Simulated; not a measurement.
Computed results, one entry a study.

### Structural relaxation of ScB2(011) slab (81 atoms)

The cell holds 81 atoms: 27 Sc and 54 B. Cell: a = 9.450 Å, b = 14.171 Å, c = 19.031 Å, α = 90.0°, β = 90.0°, γ = 70.5°. It derives from ScB2 (P6/mmm, COD entry). P6/mmm (COD entry) ScB2 (cell 3.15, 3.15, 3.52, 90, 90, 120), (011) slab of 3 repeat layers, 3 x 3 surface cells, 14 A of vacuum; atoms within 1.94 A of the bottom held; every coordinate displaced by a Gaussian of 0.09 A; then relaxed. Vacuum lies along c.

* method: Kohn-Sham DFT, LDA, PAW (set soft_2), plane waves
* program: unnamed code
* settings of one run: cutoff 420 eV, 2×1×1 k-mesh, Gaussian occupations, smearing width 0.025 eV, threads 4, repeats 1×1×1
* cost: 3 runs, 4.6 min in all on 4 threads of Arm Neoverse V2, shared host (the runs of this entry)
* notes: The program’s warnings: slots ram shed and xc potential rough in thin density. The electron count is odd and the run has no spin polarisation.
* energy change in the relaxation: -145.9 meV/atom
* r.m.s. displacement: 0.196 Å
* largest displacement: 0.55 Å
* free energy per atom: -796.4934 eV/atom
* r.m.s. force component: 0.7573 eV/Å
* spacing of highest filled and lowest empty level: 0.0902 eV
* wall time of the 3 DFT runs: 4.6 min

Relaxation lowers the energy by 146 meV/atom and moves atoms by 0.20 Å r.m.s.; the r.m.s. force component goes from 1.3 to 0.76 eV/Å, held atoms included. By the final cutoffs 0 of 340 bonded pairs parted and 2 joined. From the first step to the last the energy fell by 11.817 eV, and the largest move was 0.55 Å (B80).

[Hosts, paths, dates, database ids (printed as entryN), source tags and the programs' standing remarks are cut or masked in the printed files.]
